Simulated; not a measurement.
## Preparing K2S (Fm-3m) as a host crystal

Aim: the runs on the perfect crystal K2S (Fm-3m) that a defect calculation needs first.

Program: an electronic-structure code. Level of theory: plane-wave PAW DFT, PBE; relaxation of the host's cell and atoms, in the first sound run; inputs show where later runs differ. Results are calculated unless marked as measured.

Most raw output is cut from this account.

### 1. Set-up

Symmetry: Fm-3m, No. 225, cubic system. Conventional cell: a = 7.414 Å, b = 7.414 Å, c = 7.414 Å, α = 90.00°, β = 90.00°, γ = 90.00°. Nearest to K lie 4 S at 3.21 Å. S has 8 K at 3.21 Å nearest. Farther neighbours and most contacts between anions are not listed.

### 2. Host cell relaxation

Cell and atoms are relaxed together, until forces and stress fall under their thresholds.

The input, cell/input.yaml:

```yaml
crystal:
  lattice:
    - [0.0, 3.7069395, 3.7069395]
    - [3.7069395, 0.0, 3.7069395]
    - [3.7069395, 3.7069395, 0.0]
  atoms:
    - { symbol: K, position: [0.75, 0.75, 0.75] }
    - { symbol: K, position: [0.25, 0.25, 0.25] }
    - { symbol: S, position: [0.0, 0.0, 0.0] }
basis:
  ecutwfc: 420
  xc_grid: 2
hamiltonian:
  xc: pbe
kpoints:
  mp_grid: { grid: [7, 7, 7] }
scf:
  occupations: { method: fixed }
  max_iter: 100
relax:
  f_tol: 0.005
  max_steps: 60
  cell: {}
output:
  forces: true
  stress: true
checkpoint:
  write: "../cell.run"
  compress: false
  write_wavefunctions: false
  write_every: 100000
```

Launch:

```
> dft run input.yaml --threads 4 --pin off --max-ram 9420MiB --backend cpu --events-out ev --progress --plain --runs-dir out
```

Elapsed: 1.9 s, on 4 threads of Arm Neoverse V1, shared host; peak memory 0.36 GiB.

Step by step:

```csv
step,energy less that of the first step (eV),largest force component (eV/Å),pressure (GPa),volume (Å³)
1,0.0000,0.0000,0.38,101.88
2,-0.0019,0.0000,0.16,102.99
3,-0.0023,0.0000,0.01,103.88
4*,-0.0023,0.0000,0.01,103.88
```

Relaxation steps marked * repeat the geometry before them on a plane-wave basis chosen anew for their cell, so energy and pressure can jump there.

Forces are held to the 48 operations that the run works with; a distortion that breaks them can't arise in this run.

```csv
"conventional cell, symmetrised",before,after,change
a (Å),7.414,7.462,+0.7 %
b (Å),7.414,7.462,+0.7 %
c (Å),7.414,7.462,+0.7 %
volume (Å³/atom),33.96,34.63,+2.0 %
```

The relaxed structure:

```xyz
3
Lattice="0.0000 3.7310 3.7310 3.7310 0.0000 3.7310 3.7310 3.7310 0.0000" Properties=species:S:1:pos:R:3 pbc="T T T"
K     5.5966    5.5966    5.5966
K     1.8655    1.8655    1.8655
S     0.0000    0.0000    0.0000
```

This step gave:

```yaml
pressure: 0.005832 GPa
```

The relaxation ends with a pressure of 0.01 GPa.

### 3. Defect free supercell relaxed in its symmetry

This cell, the one that will hold the defects, is built from the relaxed host. Symmetry fixes every atom, so this run gives the energy of the symmetric cell at the supercell's k-points, the reference for the test of stability.

This step: plane-wave PAW DFT, PBE; relaxation of the defect-free supercell in its symmetry.

System of this step: K2S (Fm-3m). Symmetry: Fm-3m, No. 225, cubic system. The conventional cell has a = 7.462 Å, b = 7.462 Å, c = 7.462 Å, α = 90.00°, β = 90.00°, γ = 90.00°. Nearest to K lie 4 S at 3.23 Å. S has 8 K at 3.23 Å nearest. Farther neighbours and most contacts between anions are not listed.

The input, pristine.symmetric/input.yaml:

```yaml
crystal:
  lattice:
    - [0.0, 7.4620758042, 7.4620758042]
    - [7.4620758042, 0.0, 7.4620758042]
    - [7.4620758042, 7.4620758042, 0.0]
  atoms:
    - { symbol: K, position: [0.375, 0.375, 0.375] }
    - { symbol: K, position: [0.125, 0.125, 0.125] }
    - { symbol: S, position: [0.0, 0.0, 0.0] }
    - { symbol: K, position: [0.375, 0.375, 0.875] }
    - { symbol: K, position: [0.125, 0.125, 0.625] }
    - { symbol: S, position: [0.0, 0.0, 0.5] }
    - { symbol: K, position: [0.375, 0.875, 0.375] }
    - { symbol: K, position: [0.125, 0.625, 0.125] }
    - { symbol: S, position: [0.0, 0.5, 0.0] }
    - { symbol: K, position: [0.375, 0.875, 0.875] }
    - { symbol: K, position: [0.125, 0.625, 0.625] }
    - { symbol: S, position: [0.0, 0.5, 0.5] }
    - { symbol: K, position: [0.875, 0.375, 0.375] }
    - { symbol: K, position: [0.625, 0.125, 0.125] }
    - { symbol: S, position: [0.5, 0.0, 0.0] }
    - { symbol: K, position: [0.875, 0.375, 0.875] }
    - { symbol: K, position: [0.625, 0.125, 0.625] }
    - { symbol: S, position: [0.5, 0.0, 0.5] }
    - { symbol: K, position: [0.875, 0.875, 0.375] }
    - { symbol: K, position: [0.625, 0.625, 0.125] }
    - { symbol: S, position: [0.5, 0.5, 0.0] }
    - { symbol: K, position: [0.875, 0.875, 0.875] }
    - { symbol: K, position: [0.625, 0.625, 0.625] }
    - { symbol: S, position: [0.5, 0.5, 0.5] }
basis:
  ecutwfc: 420
  xc_grid: 2
hamiltonian:
  xc: pbe
kpoints:
  mp_grid: { grid: [1, 1, 1] }
scf:
  occupations: { method: fermi_dirac, width: 0.01 }
  max_iter: 100
  lower_state_search: "off"
output:
  forces: true
relax:
  f_tol: 0.015
  max_steps: 60
  escape_saddle: false
checkpoint:
  write: "../pristine.symmetric.run"
  compress: false
  write_wavefunctions: false
  write_every: 100000
```

Elapsed: 1.8 s, on 4 threads; peak memory 0.71 GiB; 6.2 s of CPU time.

The forces vanish from the start, and no atom moves.

### 4. Defect free supercell relaxed from displaced atoms

This step: plane-wave PAW DFT, PBE; relaxation of the defect-free supercell from random displacements, a test of the host's stability.

pristine.rattled/input.yaml, as its differences from pristine.symmetric/input.yaml of step 3:

```diff
@@ -45,6 +45,6 @@
   f_tol: 0.015
-  max_steps: 60
-  escape_saddle: false
+  max_steps: 120
+  random_displacement: { amplitude: 0.06, seed: 74 }
 checkpoint:
-  write: "../pristine.symmetric.run"
+  write: "../pristine.rattled.run"
   compress: false
```

Wall time 6.3 s (4 threads); peak memory 0.71 GiB; 23 s of CPU time.

The steps of the relaxation:

```csv
step,energy less that of the first step (eV),largest force component (eV/Å)
1,0.0000,0.2003
2,-0.0814,0.0792
3,-0.0979,0.0041
4,-0.0979,0.0041
```

The relaxation ends 4.1 meV an atom lower than the displaced start, with a largest force component of 0.0041 eV/Å.

### 5. Host on a dense mesh

This step: plane-wave PAW DFT, PBE; single point of the defect-free host, a test of the k-point sampling.

System of this step: K2S (Fm-3m). It takes space group Fm-3m (No. 225, cubic). Conventional cell: a = 7.462 Å, b = 7.462 Å, c = 7.462 Å, α = 90.00°, β = 90.00°, γ = 90.00°. Nearest to K lie 4 S at 3.23 Å. Nearest to S lie 8 K at 3.23 Å. Farther neighbours and most contacts between anions are not listed.

The input, dense/input.yaml:

```yaml
crystal:
  lattice:
    - [0.0, 3.7310379021, 3.7310379021]
    - [3.7310379021, 0.0, 3.7310379021]
    - [3.7310379021, 3.7310379021, 0.0]
  atoms:
    - { symbol: K, position: [0.75, 0.75, 0.75] }
    - { symbol: K, position: [0.25, 0.25, 0.25] }
    - { symbol: S, position: [0.0, 0.0, 0.0] }
basis:
  ecutwfc: 420
  xc_grid: 2
hamiltonian:
  xc: pbe
kpoints:
  mp_grid: { grid: [7, 7, 7] }
scf:
  occupations: { method: fermi_dirac, width: 0.01 }
  max_iter: 100
  lower_state_search: "off"
checkpoint:
  write: "../dense.run"
  compress: false
  write_wavefunctions: false
  write_every: 100000
```

The job ended after 0.51 s (4 threads; peak memory 0.34 GiB; 1.6 s of CPU time).

### 6. Defect free supercell at the zone centre

The supercell is run at the zone centre, to see how far that sampling misses the dense mesh.

System of this step: K2S (Fm-3m). The structure is cubic, space group Fm-3m (No. 225). The conventional cell has a = 7.462 Å, b = 7.462 Å, c = 7.462 Å, α = 90.00°, β = 90.00°, γ = 90.00°. Nearest to K lie 4 S at 3.23 Å. S has 8 K at 3.23 Å nearest. Farther neighbours and most contacts between anions are not listed.

pristine.sampling_gamma/input.yaml, as its differences from pristine.rattled/input.yaml of step 4:

```diff
@@ -41,10 +41,4 @@
   lower_state_search: "off"
-output:
-  forces: true
-relax:
-  f_tol: 0.015
-  max_steps: 120
-  random_displacement: { amplitude: 0.06, seed: 74 }
 checkpoint:
-  write: "../pristine.rattled.run"
+  write: "../pristine.sampling_gamma.run"
   compress: false
```

Run time: 1.5 s. Hardware: 4 threads; peak memory 0.7 GiB; 5.4 s of CPU time.

### 7. Defect free supercell at the quarter point

The supercell is run at one point off the zone centre, to see how far that sampling misses the dense mesh.

pristine.sampling_quarter/input.yaml, as its differences from pristine.sampling_gamma/input.yaml of step 6:

```diff
@@ -36,3 +36,3 @@
 kpoints:
-  mp_grid: { grid: [1, 1, 1] }
+  mp_grid: { grid: [1, 1, 1], shift: [0.25, 0.25, 0.25] }
 scf:
@@ -42,3 +42,3 @@
 checkpoint:
-  write: "../pristine.sampling_gamma.run"
+  write: "../pristine.sampling_quarter.run"
   compress: false
```

Elapsed: 1.4 s, on 4 threads; peak memory 0.89 GiB; 4.9 s of CPU time.

### 8. What came out

* primitive cell vectors, lengths: 5.276, 5.276, 5.276 Å
* supercell relaxed in its symmetry less the displaced and relaxed one: 0.000 eV
* energy an atom at the zone centre alone less that on the dense mesh: 0.027 eV
* energy an atom at one point at (¼, ¼, ¼) less that on the dense mesh: 0.013 eV

Step 2: The cell grew by 2.0 % in volume. Step 4: The energy fell by 0.098 eV from the randomly displaced start; the atoms end within 0.005 Å of the sites as typed, once the mean shift is taken out. The displaced cell ends within 0.01 eV of the symmetric one relaxed in its symmetry, so no lower structure shows in this supercell. All at zero temperature.

[Logs are printed without paths, hosts, clocks, repeated set-up lines and the standing remarks that a program may print on its own settings, such as how far it seeks lower states.]

[Hosts, paths, dates, database ids (printed as entryN), source tags and the programs' standing remarks are cut or masked in the printed files.]

[Runs of the host that timed out are not shown.]

[For some hosts the program warned that the k-mesh of the response run may be too coarse for force constants and the static dielectric constant; such warnings are not always shown.]
